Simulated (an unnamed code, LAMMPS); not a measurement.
## Amorphous 29Ga2O3-71GeO2 (mol %) (86 atoms): geometry optimisation

How does amorphous 29Ga2O3-71GeO2 (mol %) (86 atoms) relax, and what do bonds, charges and levels look like afterwards?

Calculated with the unnamed code; Kohn-Sham DFT, PBE, PAW (set soft_2), plane waves.

### Step 1. Set-up

The cell holds 86 atoms: 14 Ga, 17 Ge and 55 O. Cell: a = 10.944 Å, b = 10.944 Å, c = 10.944 Å, α = 90.0°, β = 90.0°, γ = 90.0°. 86 atoms (14 Fe, 17 Ge, 55 O) placed at random at 3.74 g/cm³, melted at 5000 K for 10 ps at fixed volume with the Morse and Coulomb pair potential with partial charges (Pedone, Malavasi, Menziani, Cormack and Segre, J. Phys. Chem. B 110, 11780 (2006)). Quenched from 5000 K to 300 K at 100 K/ps and fixed volume, held 5 ps, then minimised at fixed cell. Then Fe was replaced by Ga and the cell scaled by 1.006 (the potential has no terms for the new elements, so the cell is a start for a DFT relaxation).

Before any run, some limits are plain. The quench rate of 100 K/ps far exceeds what a furnace or splat quench reaches, so expect more defects and frozen-in strain than in a real sample. The starting topology of bonds comes from the classical model. Only the Γ point is sampled, in a cell whose shortest periodic width is 11 Å.

### Step 2. How the cell was made

A classical potential makes the cell.

This step: classical MD, Morse and Coulomb pair potential with partial charges (Pedone, Malavasi, Menziani, Cormack and Segre, J. Phys. Chem. B 110, 11780 (2006)) (LAMMPS 22 Jul 2025 - Update 4).

Input file in.lmp:

```
# melt-quench of Fe14Ge17O55
units metal
atom_style charge
boundary p p p
region box block 0 10.8786 0 10.8786 0 10.8786
create_box 3 box
mass 1 55.8450   # Fe
mass 2 72.6300   # Ge
mass 3 15.9990   # O
create_atoms 1 random 14 207841 NULL overlap 1.5 maxtry 2000
create_atoms 2 random 17 207848 NULL overlap 1.5 maxtry 2000
create_atoms 3 random 55 207855 NULL overlap 1.5 maxtry 2000
pair_style hybrid/overlay pedone 5.5 coul/long 8.0
pair_coeff * * coul/long
pair_coeff 1 3 pedone 0.418981 1.620376 2.382183 2   # Fe-O
pair_coeff 2 3 pedone 0.158118 2.294230 2.261313 5   # Ge-O
pair_coeff 3 3 pedone 0.042395 1.379316 3.618701 22   # O-O
set type 1 charge 1.8
set type 2 charge 2.4
set type 3 charge -1.2
kspace_style pppm 1.0e-4
neigh_modify delay 0 every 1 check yes
thermo_style custom step time temp pe press density
thermo_modify norm yes
timestep 0.002
thermo 100
min_style cg
minimize 1e-4 1e-4 200 2000
reset_timestep 0
velocity all create 5000 207842 mom yes dist gaussian
fix lim all nve/limit 0.05
fix lan all langevin 5000 5000 0.2 207843 zero yes
thermo 500
run 1000 post no
# [... 10 lines left out ...]
thermo 1250
fix md all nvt temp 300 300 0.2
run 2500 post no
unfix md
thermo 100
min_style cg
minimize 0 1e-3 2000 20000
write_dump all custom glass.dump id type xs ys zs modify sort id
```

Command:

```
$ lmp -in in.lmp -log none -nocite
```

Numbers of over 12 decimals in the logs are rounded to 6 here.

Output:

```text
LAMMPS (22 Jul 2025 - Update 4)
Created orthogonal box = (0 0 0) to (10.8786 10.8786 10.8786)
Created 14 atoms
Created 17 atoms
Created 55 atoms
PPPM initialization ...
  G vector (1/distance) = 0.38261525
  grid = 12 12 12
  estimated relative force accuracy = 5.7035296e-05
   Step          Time           Temp          PotEng         Press         Density
         0   0              0             -2.3829537      529533.19      3.7359523
        87   0.174          0             -14.95897      -38673.213      3.7359523
Minimization stats:
  Stopping criterion = energy tolerance
[... 36 lines left out ...]
     31250   62.5           300.02045     -15.045221     -41266.867      3.7359523
     32000   64             313.70927     -15.042605     -46045.485      3.7359523
   Step          Time           Temp          PotEng         Press         Density
     32000   64             313.70927     -15.042605     -46045.485      3.7359523
     32019   64.038         313.70927     -15.083752     -47628.11       3.7359523
Minimization stats:
  Stopping criterion = linesearch alpha is zero
  Energy initial, next-to-last, final =
     -15.0426053752424  -15.0837524133576  -15.0837524133576
  Force two-norm initial, final = 11.671178 0.66598856
  Iterations, force evaluations = 19 71
```

### Step 3. Single point at the start

A single point comes first, to see the forces before anything moves.

Input file input.yaml:

```yaml
crystal:
  lattice:
    - [10.94387, 0.0, 0.0]
    - [0.0, 10.94387, 0.0]
    - [0.0, 0.0, 10.94387]
  atoms:
    - { symbol: Ga, position: [0.18868, 0.74549, 0.05987] }
    - { symbol: Ga, position: [0.53436, 0.02723, 0.26251] }
    - { symbol: Ga, position: [0.57848, 0.07561, 0.9934] }
    - { symbol: Ga, position: [0.1995, 0.24942, 0.76576] }
    - { symbol: Ga, position: [0.7577, 0.72455, 0.64469] }
    - { symbol: Ga, position: [0.40902, 0.57287, 0.16175] }
    - { symbol: Ga, position: [0.44378, 0.04058, 0.71281] }
    - { symbol: Ga, position: [0.53354, 0.32983, 0.10483] }
    - { symbol: Ga, position: [0.71692, 0.00963, 0.73106] }
    - { symbol: Ga, position: [0.02502, 0.06016, 0.77058] }
    - { symbol: Ga, position: [0.42799, 0.80319, 0.85358] }
    - { symbol: Ga, position: [0.81338, 0.9563, 0.3049] }
    - { symbol: Ga, position: [0.6355, 0.79151, 0.19234] }
    - { symbol: Ga, position: [0.24752, 0.14825, 0.51119] }
    - { symbol: Ge, position: [0.86951, 0.65317, 0.35047] }
    - { symbol: Ge, position: [0.56597, 0.85911, 0.51383] }
    - { symbol: Ge, position: [0.27326, 0.02546, 0.96347] }
    - { symbol: Ge, position: [0.63041, 0.29678, 0.78999] }
    - { symbol: Ge, position: [0.35115, 0.51108, 0.89582] }
    - { symbol: Ge, position: [0.22972, 0.98966, 0.24802] }
    - { symbol: Ge, position: [0.67227, 0.66808, 0.93676] }
    - { symbol: Ge, position: [0.80287, 0.4487, 0.12269] }
    - { symbol: Ge, position: [0.19914, 0.82889, 0.63937] }
    - { symbol: Ge, position: [0.94171, 0.1275, 0.52336] }
    - { symbol: Ge, position: [0.83992, 0.93372, 0.99137] }
    - { symbol: Ge, position: [0.00799, 0.67955, 0.82013] }
    - { symbol: Ge, position: [0.9247, 0.37558, 0.8579] }
    - { symbol: Ge, position: [0.72495, 0.24968, 0.34309] }
    - { symbol: Ge, position: [0.50756, 0.56403, 0.65247] }
    - { symbol: Ge, position: [0.17513, 0.72513, 0.34482] }
    - { symbol: Ge, position: [0.4529, 0.37709, 0.4079] }
    - { symbol: O, position: [0.71611, 0.54248, 0.02543] }
    - { symbol: O, position: [0.19064, 0.05528, 0.38058] }
    - { symbol: O, position: [0.16491, 0.84173, 0.22645] }
    - { symbol: O, position: [0.38133, 0.95453, 0.26324] }
    - { symbol: O, position: [0.27139, 0.39263, 0.83375] }
    - { symbol: O, position: [0.54745, 0.65448, 0.21309] }
    - { symbol: O, position: [0.41924, 0.06027, 0.91377] }
    - { symbol: O, position: [0.91909, 0.00354, 0.42844] }
    - { symbol: O, position: [0.22346, 0.05934, 0.10737] }
    - { symbol: O, position: [0.47359, 0.98125, 0.54393] }
    - { symbol: O, position: [0.85207, 0.2351, 0.43772] }
    - { symbol: O, position: [0.54609, 0.71144, 0.57994] }
    - { symbol: O, position: [0.88847, 0.75432, 0.74987] }
    - { symbol: O, position: [0.52723, 0.71989, 0.97013] }
    - { symbol: O, position: [0.55446, 0.42118, 0.72644] }
    - { symbol: O, position: [0.69432, 0.09744, 0.31338] }
    - { symbol: O, position: [0.50828, 0.16597, 0.15142] }
    - { symbol: O, position: [0.8598, 0.97887, 0.13874] }
    - { symbol: O, position: [0.71914, 0.33154, 0.19778] }
    - { symbol: O, position: [0.73502, 0.03047, 0.91401] }
    - { symbol: O, position: [0.60306, 0.87569, 0.36112] }
    - { symbol: O, position: [0.6018, 0.15374, 0.72312] }
    - { symbol: O, position: [0.45128, 0.49271, 0.51828] }
    - { symbol: O, position: [0.26915, 0.63691, 0.25434] }
    - { symbol: O, position: [0.32954, 0.87342, 0.72015] }
    - { symbol: O, position: [0.70409, 0.88964, 0.59259] }
    - { symbol: O, position: [0.56098, 0.90917, 0.7869] }
    - { symbol: O, position: [0.28734, 0.86618, 0.97204] }
    - { symbol: O, position: [0.1841, 0.09275, 0.8573] }
    - { symbol: O, position: [0.02625, 0.26518, 0.81281] }
    - { symbol: O, position: [0.04573, 0.71414, 0.96974] }
    - { symbol: O, position: [0.78295, 0.33772, 0.79706] }
    - { symbol: O, position: [0.59861, 0.31003, 0.41349] }
    - { symbol: O, position: [0.8047, 0.6503, 0.49368] }
    - { symbol: O, position: [0.40704, 0.60684, 0.77587] }
    - { symbol: O, position: [0.28479, 0.61052, 0.00161] }
    - { symbol: O, position: [0.84668, 0.53318, 0.24805] }
    - { symbol: O, position: [0.59805, 0.25978, 0.94359] }
    - { symbol: O, position: [0.13449, 0.71513, 0.73018] }
    - { symbol: O, position: [0.76522, 0.78848, 0.98833] }
    - { symbol: O, position: [0.96236, 0.96436, 0.8998] }
    - { symbol: O, position: [0.80104, 0.77663, 0.27514] }
    - { symbol: O, position: [0.02616, 0.67677, 0.35727] }
    - { symbol: O, position: [0.96846, 0.52366, 0.81839] }
    - { symbol: O, position: [0.32141, 0.16199, 0.67035] }
    - { symbol: O, position: [0.21918, 0.77826, 0.48778] }
    - { symbol: O, position: [0.9014, 0.38567, 0.01714] }
    - { symbol: O, position: [0.87224, 0.08565, 0.66535] }
    - { symbol: O, position: [0.66673, 0.64234, 0.77999] }
    - { symbol: O, position: [0.10673, 0.95364, 0.65194] }
    - { symbol: O, position: [0.08075, 0.18879, 0.5762] }
    - { symbol: O, position: [0.60006, 0.94261, 0.11527] }
    - { symbol: O, position: [0.44993, 0.41688, 0.25173] }
    - { symbol: O, position: [0.34428, 0.26958, 0.43459] }
    - { symbol: O, position: [0.45111, 0.45567, 0.00841] }
kpoints:
  mp_grid: { grid: [1, 1, 1] }
hamiltonian:
  xc: pbe
scf:
  occupations: { method: fixed }
output:
  forces: true
```

Command:

```
$ dft run input.yaml --threads 4 --pin off --max-ram 8192MiB --backend cpu --events-out ev --progress --plain --runs-dir out
```

Output:

```text
Engine: dft, x86_64-unknown-linux-gnu
Pseudopotentials: kind: paw
Pseudopotential: Ga, paw, valence charge 13, recommended cutoff 420 eV (normal), Ga.paw
Pseudopotential: Ge, paw, valence charge 14, recommended cutoff 420 eV (normal), Ge.paw
Pseudopotential: O, paw, valence charge 6, recommended cutoff 420 eV (normal), O.paw
Functional definition: PBE
  parameter kappa = 0.804
  parameter beta = 0.066725
  exchange = pbe_x(kappa = kappa, mu = beta*pi^2/3)
  correlation = pbe_c(beta = beta)
Crystal: 86 atoms, lattice volume = 1310.729 Å³
Basis set: ecut = 420 eV, 25677 PW (Γ), exchange–correlation on 150×150×150 points (8 copies of the dense FFT grid, shifted against one another)
Bands: 461, of which v1, the nominal top of the filled ones, is band 375 counted from 1 (374 counted from 0)
Symmetry: 1 space group operations
Space group: P1 (ITA 1), of the structure as read, at distance tolerance 1.1e-4 Å
k-points: 1
Non-local potential: Ga, projectors of the file, l = 0: 2, l = 1: 2, l = 2: 3, l = 3: 1
Non-local potential: Ge, projectors of the file, l = 0: 2, l = 1: 2, l = 2: 3, l = 3: 1
Non-local potential: O, projectors of the file, l = 0: 2, l = 1: 2, l = 2: 1
PAW form: soft (Blöchl's): semilocal exchange-correlation on the pseudo side does not see the compensation charge
PAW one-centre angular grid: Ga, 590 points (default); XC on 64 Gauss nodes
PAW one-centre angular grid: Ge, 590 points (default); XC on 64 Gauss nodes
PAW one-centre angular grid: O, 110 points (default); XC on 64 Gauss nodes
Initial density: superposition of atomic densities (neutral atoms: chi_scale 0, normalization atom), corrected by the library's trained network
Initial wavefunctions: pseudopotential atomic-orbital guess
Functional: x = pbe(κ = 0.804, μ = 0.219515), c = pbe(β = 0.066725)
SCF iter   1: F=—  HF=-157175.099830 eV  |F-HF|=—  |Δ(HF+E_count)|=         —  Δρ=2.97e-3  dr2=1.03e-1  ethr=1.77e-3  ⟨swp⟩=5.0  Hψ=1546  notcnv=0  defer=83
preconditioner: auto → Resta (q_TF=auto, 2.486 Å⁻¹)  ε∞=3.2  [insulator: Δε(μ)=1.123 eV  Ē_g=19.017 eV  n_scr=340 (ndim 8)  ℏωp=28.1 eV  f_vac=0.247  ε∞_Penn≈3.2  vacuum switching on, ρ_ref=2.6e-2 e/Å³]
SCF iter   2: F=—  HF=-157175.091666 eV  |F-HF|=—  |Δ(HF+E_count)|=   8.16e-3  Δρ=1.63e-3  dr2=1.94e-2  ethr=1.38e-5  ⟨swp⟩=2.0  Hψ=877  notcnv=0  defer=84
SCF iter   3: F=—  HF=-157175.092966 eV  |F-HF|=—  |Δ(HF+E_count)|=   1.30e-3  Δρ=7.03e-4  dr2=5.36e-3  ethr=2.59e-6  ⟨swp⟩=2.0  Hψ=656  notcnv=0  defer=84
SCF iter   4: F=—  HF=-157175.093777 eV  |F-HF|=—  |Δ(HF+E_count)|=   8.11e-4  Δρ=2.24e-4  dr2=5.78e-4  ethr=7.15e-7  ⟨swp⟩=2.0  Hψ=643  notcnv=0  defer=84
SCF iter   5: F=—  HF=-157175.093750 eV  |F-HF|=—  |Δ(HF+E_count)|=   2.63e-5  Δρ=1.05e-4  dr2=1.26e-4  ethr=7.70e-8  ⟨swp⟩=2.0  Hψ=641  notcnv=0  defer=82
SCF iter   6: F=—  HF=-157175.093770 eV  |F-HF|=—  |Δ(HF+E_count)|=   1.99e-5  Δρ=3.56e-5  dr2=1.44e-5  ethr=1.68e-8  ⟨swp⟩=2.0  Hψ=616  notcnv=0  defer=81
SCF iter   7: F=—  HF=-157175.091905 eV  |F-HF|=—  |Δ(HF+E_count)|=   1.86e-3  Δρ=1.39e-5  dr2=2.06e-6  ethr=1.91e-9  ⟨swp⟩=2.0  Hψ=742  notcnv=0  defer=81
SCF iter   8: F=—  HF=-157175.091906 eV  |F-HF|=—  |Δ(HF+E_count)|=   7.25e-7  Δρ=4.89e-6  dr2=2.66e-7  ethr=2.74e-10  ⟨swp⟩=2.0  Hψ=641  notcnv=0  defer=81
SCF iter   9: F=-157175.091906 eV  HF=-157175.091906 eV  |F-HF|=1.16e-9  |Δ(HF+E_count)|=   7.93e-8  Δρ=2.17e-6  dr2=4.92e-8  ethr=1.33e-11  ⟨swp⟩=4.0  Hψ=1358  notcnv=0
SCF 1 converged in 9 iterations: F = -157175.091906 eV  dr2 = 4.92e-8
  greatest PAW one-centre occupation: 0.999 electrons in one spin orbital (limit 2), on the Ge atom at site 28 (counted from 0), in its partial waves of l = 2
SCF converged after 9 iterations
Free energy (F): -157175.091906 eV
Harris-Foulkes:  -157175.091906 eV  (|F-HF|=1.16e-9)
Internal energy: -157175.091906 eV  (E = F + TS)
E sigma→0 (E₀):  -157175.091906 eV
Fermi energy:    3.839878 eV
--- Per-component energies (eV) ---
  E_band       = -6217.707466
  E_kinetic    = 13110.493577
  E_local      = -124023.285272  (includes V_loc(G=0)·N_el)
  E_nonlocal   = 15954.414503
  E_hartree    = 54600.915546
  E_xc         = -6220.952814
  E_vxc        = -6982.136210  (∫ρ·V_xc dr)
  E_paw        = -71142.841226  (= ΣΔE_a)
  E_vpaw       = -13479.155941  (= ΣTr[D̂ρ^β])
  E_aug_tail   = 0.139150  (compensation charges beyond the density's cutoff)
  E_ewald      = -39453.975369
  E_smearing   = -0.000000  (= −TS)
  E_closure    = -0.000000  (closes the sum)
  Σ components = -157175.091906   (vs F -157175.091906, Δ=0.00e0)
--- Forces (eV/Å), atoms counted from 1 ---
  atom   1  Ga    -0.38379951     0.05391452    -1.38163102
  atom   2  Ga    -0.46114917    -0.13956866    -0.83547132
  atom   3  Ga    -0.22705125     0.13724296     0.53150046
  atom   4  Ga     0.65321585     0.73392897     1.33605313
  atom   5  Ga     0.82662591    -0.35526986     0.38538306
  atom   6  Ga     0.46194645     0.28597802     0.21264048
  atom   7  Ga     0.68393372    -1.32598732    -0.20553034
  atom   8  Ga    -0.52162909    -0.90779730    -0.14497250
  atom   9  Ga    -0.83021814     0.08630978     0.34247181
  atom  10  Ga    -0.59561130    -1.79632807     0.35809632
  atom  11  Ga     0.90337603     0.42249946    -0.36028071
  atom  12  Ga     0.78023325     0.54753258    -0.35035809
  atom  13  Ga    -0.51721381    -0.36542108     0.05796523
  atom  14  Ga    -0.05162915     0.53534162    -0.91960829
[...]
atom  85  O     -1.30615204    -0.93665919     0.17357513
  atom  86  O      1.03053510    -0.33414381     2.20382875
  max |Σ_I F_I| component: 1.06e-4 eV/Å
```

Run time: 6.8 s. Hardware: 4 threads of Intel Xeon 6975P-C (Granite Rapids), shared host; peak memory 2 GiB; 25 s of CPU time.

Read from the output:

```yaml
free_energy: -157175.0919 eV
free_energy_per_atom: -1827.6173 eV/atom
scf_cycles: 9
r_m_s_force_component: 0.9228 eV/Å
longest_force: 3.064 eV/Å
fermi_energy: 3.84 eV
```

The r.m.s. force component of 0.92 eV/Å sets the starting point.

Neighbours are counted within 2.12 Å (O-Ge), 2.43 Å (O-Ga).

Length of the force by element and coordination:

| element | coordination | atoms | mean length of the force (eV/Å) | spread | least | most |
| --- | --- | --- | --- | --- | --- | --- |
| Ga | all | 14 | 1.10 | 0.387 | 0.583 | 1.93 |
| Ga | 4 | 5 | 1.16 | 0.354 | 0.636 | 1.66 |
| Ga | 5 | 8 | 1.01 | 0.390 | 0.583 | 1.93 |
| Ga | 6 | 1 | 1.51 | 0 | 1.51 | 1.51 |
| Ge | all | 17 | 1.13 | 0.481 | 0.381 | 2.08 |
| O | all | 55 | 1.68 | 0.606 | 0.302 | 3.06 |
| O | 2 | 31 | 1.52 | 0.609 | 0.302 | 2.59 |
| O | 3 | 24 | 1.88 | 0.539 | 0.843 | 3.06 |

(Part 1 of 3 ends here.)

[Logs are printed without paths, hosts, clocks, repeated set-up lines and the standing remarks that a program may print on its own settings, such as how far it seeks lower states.]

[Hosts, paths, dates, database ids (printed as entryN), source tags and the programs' standing remarks are cut or masked in the printed files.]
